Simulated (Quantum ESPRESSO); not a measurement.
# TlCrTe2: parallel and opposed starts

Aim: find out which collinear order of TlCrTe2 costs least.

Main program and level: Quantum ESPRESSO 7.5; PBE; plane waves with GBRV 1.5 PBE potentials, no spin-orbit coupling.

Most raw output is cut from this account.

**1. The structure**

It takes space group P-3m1 (No. 164, trigonal). Conventional cell: a = 4.110 Å, b = 4.110 Å, c = 7.949 Å, α = 90.00°, β = 90.00°, γ = 120.00°. Cr has 6 Te at 2.78 Å nearest. Tl has 6 Te at 3.46 Å nearest. Te has 3 Cr at 2.78 Å and 3 Tl at 3.46 Å nearest. Farther neighbours and most contacts between anions are not listed.

As a file:

```cif
data_structure
_symmetry_space_group_name_H-M 'P-3m1'
_symmetry_Int_Tables_number 164
_cell_length_a 4.1098
_cell_length_b 4.1098
_cell_length_c 7.9489
_cell_angle_alpha 90.000
_cell_angle_beta 90.000
_cell_angle_gamma 120.000
_cell_volume 116.27
loop_
_atom_site_label
_atom_site_type_symbol
_atom_site_symmetry_multiplicity
_atom_site_Wyckoff_symbol
_atom_site_fract_x
_atom_site_fract_y
_atom_site_fract_z
_atom_site_occupancy
Cr1 Cr 1 b 0.00000 0.00000 0.50000 1
Tl1 Tl 1 a 0.00000 0.00000 0.00000 1
Te1 Te 2 d 0.66667 0.33333 0.68330 1
```

The cell comes from Materials Project 2023-11-01, a database of computed structures, and need not be the stable phase.

**2. Run 1, typed as ferro +**

The signs are those of the starting moments on the seeded atoms, the atoms that are given a moment.

ASE passes magmoms on as starting_magnetization. pw.x reads values of 1 or more as Bohr magnetons; where all are smaller, it reads them as fractions of the valence charge.

Contents of pw.py:

```python
from ase import Atoms
from ase.calculators.espresso import Espresso, EspressoProfile

atoms = Atoms(['Cr', 'Tl', 'Te', 'Te'],
    cell=[[4.10983299, 0.0, 0.0],
         [-2.0549165, 3.55921978, 0.0],
         [0.0, 0.0, 7.94888338]],
    scaled_positions=[[0.0, 0.0, 0.5],
         [0.0, 0.0, 0.0],
         [0.66666667, 0.33333333, 0.68330262],
         [0.33333333, 0.66666667, 0.31669738]],
    pbc=True,
    magmoms=[3.0, 0.0, 0.0, 0.0])
input_data = {
    'control': {'calculation': 'scf', 'prefix': 'pwscf', 'outdir': './tmp', 'disk_io': 'nowf'},
    'system': {'ecutwfc': 40.0, 'ecutrho': 280.0, 'nbnd': 29, 'occupations': 'smearing', 'smearing': 'fd', 'degauss': 0.00734986, 'nspin': 2},
    'electrons': {'conv_thr': 8e-09, 'electron_maxstep': 150, 'mixing_beta': 0.3},
}
atoms.calc = Espresso(
    profile=EspressoProfile(command='mpirun -n 2 pw.x -nk 2', pseudo_dir='pseudo'),
    pseudopotentials={'Te': 'te_pbe_v1.uspp.F.UPF', 'Tl': 'tl_pbe_v1.2.uspp.F.UPF', 'Cr': 'cr_pbe_v1.5.uspp.F.UPF'},
    input_data=input_data,
    kpts=(6, 6, 6),
    koffset=(0, 0, 0))
atoms.get_potential_energy()
energy = atoms.calc.results['free_energy']
print(f'free energy: {energy:.6f} eV')
print('site moments (muB):', atoms.get_magnetic_moments().round(3))
```

Command:

```sh
> OMP_NUM_THREADS=1 python3 pw.py > pw.log
```

Wall time 1.8 min (2 MPI ranks of Arm Neoverse V1, shared host); peak memory 0.54 GiB.

Spin moment in the atom's sphere by atom:

```tsv
atom	spin moment in the atom's sphere (μB)
Cr1	3.14
Tl2	-0.01
Te3	-0.12
Te4	-0.12
```

Numbers from this step:

| Item | Value |
| --- | --- |
| smearing term TS | 0.03588 eV |
| magnetization | 3.062 μB |
| absolute magnetization | 3.86 μB |
| final state | ferromagnetic |

**3. Run 2, typed as antiferro q=(0,1/2,0) +−**

The cell is doubled to 8 atoms to hold this order. The wavevector q is in fractions of the reciprocal vectors of the crystal's primitive cell, as the cells of these inputs are built from it; moments change sign between cells as cos(2π q·R).

Contents of pw.py:

```python
from ase import Atoms
from ase.calculators.espresso import Espresso, EspressoProfile

atoms = Atoms(['Cr', 'Cr', 'Tl', 'Tl', 'Te', 'Te', 'Te', 'Te'],
    cell=[[4.10983299, 0.0, 0.0],
         [-4.10983299, 7.11843955, 0.0],
         [0.0, 0.0, 7.94888338]],
    scaled_positions=[[0.0, 0.0, 0.5],
         [0.0, 0.5, 0.5],
         [0.0, 0.0, 0.0],
         [0.0, 0.5, 0.0],
         [0.66666667, 0.16666666, 0.68330262],
         [0.66666667, 0.66666667, 0.68330262],
         [0.33333333, 0.33333334, 0.31669738],
         [0.33333333, 0.83333334, 0.31669738]],
    pbc=True,
    magmoms=[3.0, -3.0, 0.0, 0.0, 0.0, 0.0, 0.0, 0.0])
input_data = {
    'control': {'calculation': 'scf', 'prefix': 'pwscf', 'outdir': './tmp', 'disk_io': 'nowf'},
    'system': {'ecutwfc': 40.0, 'ecutrho': 280.0, 'nbnd': 51, 'occupations': 'smearing', 'smearing': 'fd', 'degauss': 0.00734986, 'nspin': 2},
    'electrons': {'conv_thr': 1.6e-08, 'electron_maxstep': 150, 'mixing_beta': 0.3},
}
atoms.calc = Espresso(
    profile=EspressoProfile(command='mpirun -n 2 pw.x -nk 2', pseudo_dir='pseudo'),
    pseudopotentials={'Te': 'te_pbe_v1.uspp.F.UPF', 'Tl': 'tl_pbe_v1.2.uspp.F.UPF', 'Cr': 'cr_pbe_v1.5.uspp.F.UPF'},
    input_data=input_data,
    kpts=(6, 3, 6),
    koffset=(0, 0, 0))
atoms.get_potential_energy()
energy = atoms.calc.results['free_energy']
print(f'free energy: {energy:.6f} eV')
print('site moments (muB):', atoms.get_magnetic_moments().round(3))
```

Command:

```sh
> OMP_NUM_THREADS=1 python3 pw.py > pw.log
```

Wall time 8.9 min (2 MPI ranks); peak memory 1.1 GiB; 18 min of CPU time.

Spin moment in the atom's sphere by atom:

```tsv
atom	spin moment in the atom's sphere (μB)
Cr1	3.06
Cr2	-3.06
Tl3	0.01
Tl4	-0.01
Te5	-0.04
Te6	0.04
Te7	0.04
Te8	-0.04
```

This step gave:

| Quantity | Value |
| --- | --- |
| smearing term TS | 0.06538 eV |
| magnetization | 0 μB |
| absolute magnetization | 7.289 μB |
| final state | antiferromagnetic |

**4. Start 3: no spin polarisation**

Contents of pw.py:

```python
from ase import Atoms
from ase.calculators.espresso import Espresso, EspressoProfile

atoms = Atoms(['Cr', 'Tl', 'Te', 'Te'],
    cell=[[4.10983299, 0.0, 0.0],
         [-2.0549165, 3.55921978, 0.0],
         [0.0, 0.0, 7.94888338]],
    scaled_positions=[[0.0, 0.0, 0.5],
         [0.0, 0.0, 0.0],
         [0.66666667, 0.33333333, 0.68330262],
         [0.33333333, 0.66666667, 0.31669738]],
    pbc=True)
input_data = {
    'control': {'calculation': 'scf', 'prefix': 'pwscf', 'outdir': './tmp', 'disk_io': 'nowf'},
    'system': {'ecutwfc': 40.0, 'ecutrho': 280.0, 'nbnd': 28, 'occupations': 'smearing', 'smearing': 'fd', 'degauss': 0.00734986},
    'electrons': {'conv_thr': 8e-09, 'electron_maxstep': 150, 'mixing_beta': 0.3},
}
atoms.calc = Espresso(
    profile=EspressoProfile(command='mpirun -n 2 pw.x -nk 2', pseudo_dir='pseudo'),
    pseudopotentials={'Te': 'te_pbe_v1.uspp.F.UPF', 'Tl': 'tl_pbe_v1.2.uspp.F.UPF', 'Cr': 'cr_pbe_v1.5.uspp.F.UPF'},
    input_data=input_data,
    kpts=(6, 6, 6),
    koffset=(0, 0, 0))
atoms.get_potential_energy()
energy = atoms.calc.results['free_energy']
print(f'free energy: {energy:.6f} eV')
```

Command:

```sh
> OMP_NUM_THREADS=1 python3 pw.py > pw.log
```

Elapsed: 53 s, on 2 MPI ranks; peak memory 0.46 GiB.

This step gave:

- smearing term TS: 0.2510 eV
- final state: non-magnetic (no spin polarisation)

**5. The states side by side**

An order is kept where moments of 0.15 μB or more survive with the typed signs; meshes match where a doubled cell samples the same k points as the first cell.

Orders:

```tsv
start	final state	typed order kept	energy over the lowest (meV a seeded atom)	largest site moment (μB)	net moment (μB a cell of the first run)	mesh matched	CPU time (s)
ferro +	ferromagnetic	yes	0	3.14	3.062	yes	212.7
antiferro q=(0,1/2,0) +-	antiferromagnetic	yes	59.35	3.056	0	yes	1067
no spin polarisation	non-magnetic	-	1352	0	0	yes	106.2
```

**6. What came out**

* lowest state found: ferromagnetic (from ferro +)
* largest site moment: 3.14 μB
* next state with moments: antiferromagnetic, 59.4 meV a seeded atom higher
* state without moments: 1352 meV a seeded atom higher

Forming the moments gains more than four times the spread of the orders, as local moments do. This is the lowest of 3 collinear or spinless starts, no proof of the ground state. Energies are free energies at an electronic temperature of 1160 K, which lowers moments and differences where the moments are itinerant.

[Logs and program files are shortened in this print: banners, set-up blocks, solver, clock and traceback lines can be left out without a mark of their own.]

[Logs are printed without paths, hosts, clocks, repeated set-up lines and the standing remarks that a program may print on its own settings, such as how far it seeks lower states.]

[Hosts, paths, dates, database ids (printed as entryN), source tags and the programs' standing remarks are cut or masked in the printed files.]

[Where a cell is said to come from a database of computed structures, the database is the Materials Project.]
